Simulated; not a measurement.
## Magnetic state of EuCuBi from several starts

A self-consistent run ends on one state, which hangs on the start. Several orders of EuCuBi are therefore started and their energies compared.

Calculated with an electronic-structure code; PBE with U = 6 eV on Eu f; plane-wave spin-polarised DFT, collinear, PAW, self-consistent single point; PAW set soft_1.

## (1) Set-up

Symmetry: P6_3/mmc, No. 194, hexagonal system. The conventional cell has a = 4.668 Å, b = 4.668 Å, c = 8.587 Å, α = 90.00°, β = 90.00°, γ = 120.00°. Nearest to Eu lie 6 Bi at 3.45 Å and 6 Cu at 3.45 Å. Cu has 3 Bi at 2.70 Å and 6 Eu at 3.45 Å nearest. Bi has 3 Cu at 2.70 Å and 6 Eu at 3.45 Å nearest. Farther neighbours are not listed.

## (2) Start 1: ferro ++

The first start has every moment pointing the same way.

File input.yaml:

```yaml
crystal:
  lattice:
    - [4.6680521653, 0.0, 0.0]
    - [-2.3340260827, 4.0426517614, 0.0]
    - [0.0, 0.0, 8.587256]
  atoms:
    - { symbol: Eu, position: [0.0, 0.0, 0.5], spin: 7.0 }
    - { symbol: Eu, position: [0.0, 0.0, 0.0], spin: 7.0 }
    - { symbol: Cu, position: [0.33333333, 0.66666667, 0.75] }
    - { symbol: Cu, position: [0.66666667, 0.33333333, 0.25] }
    - { symbol: Bi, position: [0.66666667, 0.33333333, 0.75] }
    - { symbol: Bi, position: [0.33333333, 0.66666667, 0.25] }
magnetization:
  spin_polarized: true
kpoints:
  mp_grid: { grid: [8, 8, 4] }
hamiltonian:
  xc: pbe
  hubbard:
    sites: [{ species: Eu, l: f, u_eff: 6.0 }]
    projectors: ortho-atomic
  pseudopotentials: { kind: paw, paw: { folder: soft_1 } }
scf:
  occupations: { method: fermi_dirac, width: 0.05 }
  lower_state_search: "off"
checkpoint:
  write: ground.run
  compress: false
  write_wavefunctions: false
  write_every: 100000
```

On the command line:

```sh
dft run input.yaml --threads 4 --pin off --max-ram 15360MiB --backend cpu --events-out ev --progress --plain --runs-dir out
```

Numbers of over 12 decimals in the logs are rounded to 6 here.

Log:

```text
Engine: dft, aarch64-unknown-linux-gnu
Pseudopotentials: kind: paw
Pseudopotential: Eu, paw, valence charge 17, recommended cutoff 420 eV (normal), soft_1/Eu.paw
Pseudopotential: Cu, paw, valence charge 19, recommended cutoff 420 eV (normal), soft_1/Cu.paw
Pseudopotential: Bi, paw, valence charge 15, recommended cutoff 420 eV (normal), soft_1/Bi.paw
Functional definition: PBE
  parameter kappa = 0.804
  parameter beta = 0.066725
  exchange = pbe_x(kappa = kappa, mu = beta*pi^2/3)
  correlation = pbe_c(beta = beta)
Crystal: 6 atoms, lattice volume = 162.053 Å³
Basis set: ecut = 420 eV, 3179 PW (Γ)
Bands: 70, of which v1, the nominal top of the filled ones, is band 51 counted from 1 (50 counted from 0)
Symmetry: 24 space group operations
Space group: P63/mmc (ITA 194), of the structure as read, at distance tolerance 5.5e-5 Å
Magnetic group: BNS 194.263 (UNI 1493), of the structure as read, at distance tolerance 5.5e-5 Å
k-points: 30 of 256
Non-local potential: Eu, projectors of the file, l = 0: 3, l = 1: 2, l = 2: 2, l = 3: 3
Non-local potential: Cu, projectors of the file, l = 0: 3, l = 1: 2, l = 2: 3, l = 3: 1
Non-local potential: Bi, projectors of the file, l = 0: 2, l = 1: 2, l = 2: 2, l = 3: 1
PAW form: soft (Blöchl's): semilocal exchange-correlation on the pseudo side does not see the compensation charge
PAW one-centre angular grid: Eu, 590 points (default); XC on 64 Gauss nodes
PAW one-centre angular grid: Cu, 590 points (default); XC on 64 Gauss nodes
PAW one-centre angular grid: Bi, 590 points (default); XC on 64 Gauss nodes
Initial density: superposition of atomic densities (chi_scale 0.1, normalization cell)
Starting moments: Σ|m| = 14 μB on 2 of 6 sites
Initial wavefunctions: pseudopotential atomic-orbital guess
Functional: x = pbe(κ = 0.804, μ = 0.219515), c = pbe(β = 0.066725)
SCF iter   1: F=—  HF=-55584.283342 eV  |F-HF|=—  |Δ(HF+E_count)|=         —  Δρ=2.30e-1 (↑2.30e-1 ↓1.67e-1)  dr2=4.48e1  dr2_m=4.75e1  M=14.648 μB ∫|m|=15.882 μB  β_m=1.00  ethr=3.10e-3  ⟨swp⟩=6.1  Hψ=15937  notcnv=0  defer=3
preconditioner: auto → Kerker (q_TF=auto, 2.526 Å⁻¹)  [metal: Δε(μ)=0.017 eV  Ē_g=13.644 eV  σ=0.050 eV  W_gap=0.09  n_scr=36 (ndim 8)  ℏωp=26.4 eV  f_vac=0.000  D(μ)=4.62/eV (n_scr^D=36)]
spin=Collinear: Kerker preconditioning applied to the charge; magnetization (m = ρ↑ − ρ↓) channel mixes plain (no charge-response kernel on spin).
SCF iter   2: F=—  HF=-55571.031014 eV  |F-HF|=—  |Δ(HF+E_count)|=    1.33e1  Δρ=6.17e-2 (↑6.17e-2 ↓2.80e-2)  dr2=5.00e0  dr2_m=1.15e0  M=14.051 μB ∫|m|=14.593 μB  β_m=1.00  ethr=3.10e-3  ⟨swp⟩=4.2  Hψ=11799  notcnv=0  defer=417
SCF iter   3: F=—  HF=-55574.592501 eV  |F-HF|=—  |Δ(HF+E_count)|=    3.56e0  Δρ=2.10e-2 (↑2.10e-2 ↓7.17e-3)  dr2=1.13e0  dr2_m=1.11e-1  M=14.047 μB ∫|m|=14.460 μB  β_m=1.00  ethr=3.10e-3  ⟨swp⟩=2.7  Hψ=9390  notcnv=0  defer=428
SCF iter   4: F=—  HF=-55579.614754 eV  |F-HF|=—  |Δ(HF+E_count)|=    5.02e0  Δρ=1.10e-2 (↑1.10e-2 ↓1.10e-2)  dr2=6.06e-1  dr2_m=1.10e-2  M=14.041 μB ∫|m|=14.375 μB  β_m=1.00  ethr=1.10e-3  ⟨swp⟩=3.6  Hψ=9465  notcnv=0  defer=414
SCF iter   5: F=—  HF=-55582.913835 eV  |F-HF|=—  |Δ(HF+E_count)|=    3.30e0  Δρ=6.29e-3 (↑6.29e-3 ↓5.83e-3)  dr2=1.53e-1  dr2_m=2.03e-3  M=14.041 μB ∫|m|=14.345 μB  β_m=0.30  ethr=5.94e-4  ⟨swp⟩=2.6  Hψ=8299  notcnv=0  defer=415
Mixer restart at iter 5: flushing history
spin-set hold released at iteration 5 (site moments contracting): the magnetisation degrees of freedom join the quasi-Newton model from the next iteration; the mixer history was flushed
SCF iter   6: F=—  HF=-55583.984122 eV  |F-HF|=—  |Δ(HF+E_count)|=    1.07e0  Δρ=3.75e-3 (↑3.05e-3 ↓3.75e-3)  dr2=6.51e-2  dr2_m=3.49e-3  M=14.041 μB ∫|m|=14.340 μB  β_m=0.65  ethr=1.50e-4  ⟨swp⟩=2.1  Hψ=8017  notcnv=0  defer=415
SCF iter   7: F=—  HF=-55585.441624 eV  |F-HF|=—  |Δ(HF+E_count)|=    1.46e0  Δρ=1.18e-2 (↑1.18e-2 ↓1.04e-2)  dr2=4.53e-1  dr2_m=1.09e-2  M=14.038 μB ∫|m|=14.298 μB  β_m=0.47  ethr=6.39e-5  ⟨swp⟩=3.8  Hψ=9711  notcnv=0  defer=415
SCF iter   8: F=—  HF=-55585.337132 eV  |F-HF|=—  |Δ(HF+E_count)|=   1.04e-1  Δρ=2.29e-3 (↑2.29e-3 ↓1.56e-3)  dr2=5.89e-3  dr2_m=4.70e-3  M=14.041 μB ∫|m|=14.315 μB  β_m=0.74  ethr=6.39e-5  ⟨swp⟩=2.5  Hψ=9060  notcnv=0  defer=409
SCF iter   9: F=—  HF=-55585.342026 eV  |F-HF|=—  |Δ(HF+E_count)|=   4.89e-3  Δρ=6.22e-4 (↑5.94e-4 ↓6.22e-4)  dr2=3.27e-3  dr2_m=1.71e-5  M=14.041 μB ∫|m|=14.321 μB  β_m=0.69  ethr=5.78e-6  ⟨swp⟩=2.3  Hψ=7500  notcnv=0  defer=409
SCF iter  10: F=—  HF=-55585.341445 eV  |F-HF|=—  |Δ(HF+E_count)|=   5.82e-4  Δρ=6.15e-4 (↑6.15e-4 ↓4.54e-4)  dr2=1.35e-3  dr2_m=5.24e-5  M=14.041 μB ∫|m|=14.320 μB  β_m=0.79  ethr=3.21e-6  ⟨swp⟩=2.3  Hψ=7192  notcnv=0  defer=409
SCF iter  11: F=—  HF=-55585.341406 eV  |F-HF|=—  |Δ(HF+E_count)|=   3.87e-5  Δρ=1.99e-4 (↑1.99e-4 ↓1.71e-4)  dr2=2.92e-4  dr2_m=3.34e-6  M=14.041 μB ∫|m|=14.323 μB  β_m=0.89  ethr=1.33e-6  ⟨swp⟩=2.3  Hψ=6503  notcnv=0  defer=409
SCF iter  12: F=—  HF=-55585.341396 eV  |F-HF|=—  |Δ(HF+E_count)|=   9.95e-6  Δρ=7.18e-5 (↑7.18e-5 ↓7.15e-5)  dr2=6.19e-5  dr2_m=5.08e-8  M=14.041 μB ∫|m|=14.323 μB  β_m=0.95  ethr=2.86e-7  ⟨swp⟩=2.0  Hψ=6327  notcnv=0  defer=409
SCF iter  13: F=—  HF=-55585.341401 eV  |F-HF|=—  |Δ(HF+E_count)|=   5.41e-6  Δρ=2.38e-5 (↑2.38e-5 ↓1.78e-5)  dr2=5.31e-6  dr2_m=6.73e-8  M=14.041 μB ∫|m|=14.323 μB  β_m=0.85  ethr=6.07e-8  ⟨swp⟩=2.0  Hψ=6047  notcnv=0  defer=409
SCF iter  14: F=—  HF=-55585.341400 eV  |F-HF|=—  |Δ(HF+E_count)|=   1.18e-6  Δρ=1.51e-5 (↑1.51e-5 ↓1.40e-5)  dr2=1.28e-6  dr2_m=5.00e-9  M=14.041 μB ∫|m|=14.324 μB  β_m=0.92  ethr=5.20e-9  ⟨swp⟩=2.0  Hψ=6126  notcnv=0  defer=409
SCF iter  15: F=—  HF=-55585.341400 eV  |F-HF|=—  |Δ(HF+E_count)|=   1.50e-7  Δρ=4.34e-6 (↑4.34e-6 ↓3.84e-6)  dr2=1.70e-7  dr2_m=9.03e-10  M=14.041 μB ∫|m|=14.324 μB  β_m=0.96  ethr=1.25e-9  ⟨swp⟩=2.1  Hψ=5583  notcnv=0  defer=409
SCF iter  16: F=-55585.341400 eV  HF=-55585.341400 eV  |F-HF|=7.32e-9  |Δ(HF+E_count)|=   1.13e-8  Δρ=1.57e-6 (↑1.57e-6 ↓1.52e-6)  dr2=1.95e-8  dr2_m=2.98e-10  M=14.041 μB ∫|m|=14.324 μB  ethr=9.80e-11  ⟨swp⟩=13.7  Hψ=18122  notcnv=0
SCF 1 converged in 16 iterations: F = -55585.341400 eV  dr2 = 1.95e-8
  greatest PAW one-centre occupation: 1.001 electrons in one spin orbital (limit 2), on the Eu atom at site 1 (counted from 0), in its partial waves of l = 0
SCF converged after 16 iterations
Magnetization: 14.0414 μB (58.0207 up, 43.9793 down)
Absolute magnetization: 14.3273 μB (∫|ρ↑−ρ↓|, with the PAW one-centre terms)
Spin contamination: 0.0261 ħ² per cell (⟨S²⟩ above its minimum at these occupations)
Per-site moments (μB) at R_I (Å): [(6.961491, 1.421323), (6.961491, 1.421323), (-0.016982, 1.111729), (-0.016982, 1.111729), (-0.028368, 1.111729), (-0.028368, 1.111729)]
Free energy (F): -55585.341400 eV
Harris-Foulkes:  -55585.341400 eV  (|F-HF|=7.32e-9)
Internal energy: -55585.337961 eV  (E = F + TS)
E sigma→0 (E₀):  -55585.339680 eV
Entropy (-TS):   -0.003439 eV (-0.573 meV/atom)
Fermi energy:    11.475846 eV
--- Per-component energies (eV) ---
  E_band       = -1105.706035
  E_kinetic    = 1618.909018
  E_local      = -18433.604038  (includes V_loc(G=0)·N_el)
  E_nonlocal   = 3974.384435
  E_hartree    = 7679.635235
  E_xc         = -727.881587
  E_vxc        = -774.852612  (∫ρ·V_xc dr)
  E_hubbard    = 0.254111  (on-site DFT+U / exact-exchange correction)
  E_vhub       = -41.327449  (the Hubbard potential's part of the band-sum identity)
  E_paw        = -37913.603956  (= ΣΔE_a)
  E_vpaw       = -2808.478176  (= ΣTr[D̂ρ^β])
  E_aug_tail   = 0.002431  (compensation charges beyond the density's cutoff)
  E_ewald      = -11783.433609
  E_smearing   = -0.003439  (= −TS)
  E_closure    = -0.000000  (closes the sum)
  Σ components = -55585.341400   (vs F -55585.341400, Δ=0.00e0)
Occupation matrices written to <dir>
```

Wall time 20 s (4 threads of Arm Neoverse V1, shared host); peak memory 0.97 GiB.

Reading the cycles: dr2 is the Hartree energy of the density residual (eV), the measure of convergence; HF is the Harris–Foulkes estimate of the energy, which meets the free energy F at convergence.

Site moment by atom:

```csv
atom,site moment (μB)
Eu1,6.96
Eu2,6.96
Cu3,-0.02
Cu4,-0.02
Bi5,-0.03
Bi6,-0.03
```

The run ends ferromagnetic, with moments up to 6.96 μB.

## (3) Start 2: antiferro +−

Opposed moments come next; the k mesh has the same density, so that energies compare.

input.yaml: that of step 2 with these lines changed.

```diff
@@ -7,3 +7,3 @@
     - { symbol: Eu, position: [0.0, 0.0, 0.5], spin: 7.0 }
-    - { symbol: Eu, position: [0.0, 0.0, 0.0], spin: 7.0 }
+    - { symbol: Eu, position: [0.0, 0.0, 0.0], spin: -7.0 }
     - { symbol: Cu, position: [0.33333333, 0.66666667, 0.75] }
```

Log:

```text
[...]
Crystal: 6 atoms, lattice volume = 162.053 Å³
Basis set: ecut = 420 eV, 3179 PW (Γ)
Bands: 70, of which v1, the nominal top of the filled ones, is band 51 counted from 1 (50 counted from 0)
Symmetry: 12 space group operations
[...]
k-points: 35 of 256
[...]
Starting moments: Σ|m| = 14 μB on 2 of 6 sites
Starting magnetic order: altermagnet, g-wave, bulk spin-momentum locking; spin-degenerate planes through Γ normal to [0 0 1], [1 -1 0], [1 2 0], [2 1 0] of the run's lattice
[...]
SCF iter   1: F=—  HF=-55584.332044 eV  |F-HF|=—  |Δ(HF+E_count)|=         —  Δρ=1.99e-1 (↑1.99e-1 ↓1.99e-1)  dr2=4.10e1  dr2_m=4.72e1  M=0.000 μB ∫|m|=15.444 μB  β_m=1.00  ethr=3.10e-3  ⟨swp⟩=5.3  Hψ=18972  notcnv=0  defer=112
[...]
SCF iter   2: F=—  HF=-55570.883260 eV  |F-HF|=—  |Δ(HF+E_count)|=    1.34e1  Δρ=4.36e-2 (↑4.36e-2 ↓4.36e-2)  dr2=4.29e0  dr2_m=9.03e-1  M=-0.000 μB ∫|m|=14.672 μB  β_m=1.00  ethr=3.10e-3  ⟨swp⟩=4.0  Hψ=14364  notcnv=0  defer=708
[...]
spin=Collinear: Resta preconditioning applied to the charge; magnetization (m = ρ↑ − ρ↓) channel mixes plain (no charge-response kernel on spin).
SCF iter   3: F=—  HF=-55574.493052 eV  |F-HF|=—  |Δ(HF+E_count)|=    3.61e0  Δρ=1.44e-2 (↑1.44e-2 ↓1.44e-2)  dr2=9.70e-1  dr2_m=9.06e-2  M=-0.000 μB ∫|m|=14.519 μB  β_m=1.00  ethr=3.10e-3  ⟨swp⟩=2.6  Hψ=10111  notcnv=0  defer=740
[...]
SCF iter  15: F=-55585.344213 eV  HF=-55585.344213 eV  |F-HF|=1.16e-9  |Δ(HF+E_count)|=   1.75e-8  Δρ=4.77e-7 (↑4.07e-7 ↓4.77e-7)  dr2=1.04e-9  dr2_m=3.87e-11  M=-0.000 μB ∫|m|=14.369 μB  ethr=9.80e-11  ⟨swp⟩=15.9  Hψ=25940  notcnv=0
SCF 1 converged in 15 iterations: F = -55585.344213 eV  dr2 = 1.04e-9
[...]
SCF converged after 15 iterations
Magnetization: -0.0000 μB (51.0000 up, 51.0000 down)
Absolute magnetization: 14.3772 μB (∫|ρ↑−ρ↓|, with the PAW one-centre terms)
[...]
Per-site moments (μB) at R_I (Å): [(6.975671, 1.421323), (-6.975672, 1.421323), (2.28888553860382e-8, 1.111729), (2.2888855195866407e-8, 1.111729), (5.956208937151601e-8, 1.111729), (5.9562089700853364e-8, 1.111729)]
Free energy (F): -55585.344213 eV
[...]
Internal energy: -55585.340163 eV  (E = F + TS)
E sigma→0 (E₀):  -55585.342188 eV
Entropy (-TS):   -0.004050 eV (-0.675 meV/atom)
Fermi energy:    11.549700 eV
[...]
Occupation matrices written to <dir>
```

Run time: 25 s. Hardware: 4 threads; peak memory 1.1 GiB; 1.7 min of CPU time.

Site moment by atom:

```csv
atom,site moment (μB)
Eu1,6.98
Eu2,-6.98
Cu3,0.00
Cu4,0.00
Bi5,0.00
Bi6,0.00
```

The run ends antiferromagnetic, with moments up to 6.98 μB, 0.469 meV an atom below the first run in free energy.

## (4) Start 3: antiferro q=(0,0,1/2) +−+−

Wavevectors q are in fractions of the reciprocal vectors of the first cell as typed.

This order needs a doubled cell of 12 atoms.

input.yaml, the sections that differ from step 3:

```yaml
crystal:
  lattice:
    - [4.6680521653, 0.0, 0.0]
    - [-2.3340260827, 4.0426517614, 0.0]
    - [0.0, 0.0, 17.174512]
  atoms:
    - { symbol: Eu, position: [0.0, 0.0, 0.25], spin: 7.0 }
    - { symbol: Eu, position: [0.0, 0.0, 0.75], spin: -7.0 }
    - { symbol: Eu, position: [0.0, 0.0, 0.0], spin: 7.0 }
    - { symbol: Eu, position: [0.0, 0.0, 0.5], spin: -7.0 }
    - { symbol: Cu, position: [0.33333333, 0.66666667, 0.375] }
    - { symbol: Cu, position: [0.33333333, 0.66666667, 0.875] }
    - { symbol: Cu, position: [0.66666667, 0.33333333, 0.125] }
    - { symbol: Cu, position: [0.66666667, 0.33333333, 0.625] }
    - { symbol: Bi, position: [0.66666667, 0.33333333, 0.375] }
    - { symbol: Bi, position: [0.66666667, 0.33333333, 0.875] }
    - { symbol: Bi, position: [0.33333333, 0.66666667, 0.125] }
    - { symbol: Bi, position: [0.33333333, 0.66666667, 0.625] }
kpoints:
  mp_grid: { grid: [8, 8, 2] }
# magnetization, hamiltonian, scf, checkpoint: as in step 3
```

Log:

```text
[...]
Crystal: 12 atoms, lattice volume = 324.106 Å³
Basis set: ecut = 420 eV, 6339 PW (Γ)
Bands: 140, of which v1, the nominal top of the filled ones, is band 102 counted from 1 (101 counted from 0)
Symmetry: 12 space group operations
[...]
k-points: 20 of 128 (time reversal used)
[...]
Starting moments: Σ|m| = 28 μB on 4 of 12 sites
[...]
Free energy (F): -111170.688160 eV
[...]
Internal energy: -111170.680392 eV  (E = F + TS)
E sigma→0 (E₀):  -111170.684276 eV
Entropy (-TS):   -0.007768 eV (-0.647 meV/atom)
Fermi energy:    11.504250 eV
[...]
Occupation matrices written to <dir>
[key lines of the parts left out:]
SCF converged after 18 iterations
Magnetization: 0.0000 μB (102.0000 up, 102.0000 down)
```

Wall time 63 s (4 threads); peak memory 2 GiB; 4.1 min of CPU time.

Site moment by atom:

```csv
atom,site moment (μB)
Eu1,6.97
Eu2,-6.97
Eu3,6.97
Eu4,-6.97
Cu5,0.00
Cu6,0.00
Cu7,-0.02
Cu8,0.02
Bi9,0.00
Bi10,0.00
Bi11,-0.02
Bi12,0.02
```

The run ends antiferromagnetic, with moments up to 6.97 μB, 0.447 meV an atom below the first run in free energy.

[end of part 1 of 2]

[Logs and program files are shortened in this print: banners, set-up blocks, solver, clock and traceback lines can be left out without a mark of their own.]

[Logs are printed without paths, hosts, clocks, repeated set-up lines and the standing remarks that a program may print on its own settings, such as how far it seeks lower states.]

[Hosts, paths, dates, database ids (printed as entryN), source tags and the programs' standing remarks are cut or masked in the printed files.]

[Where a cell is said to come from a database of computed structures, the database is the Materials Project.]
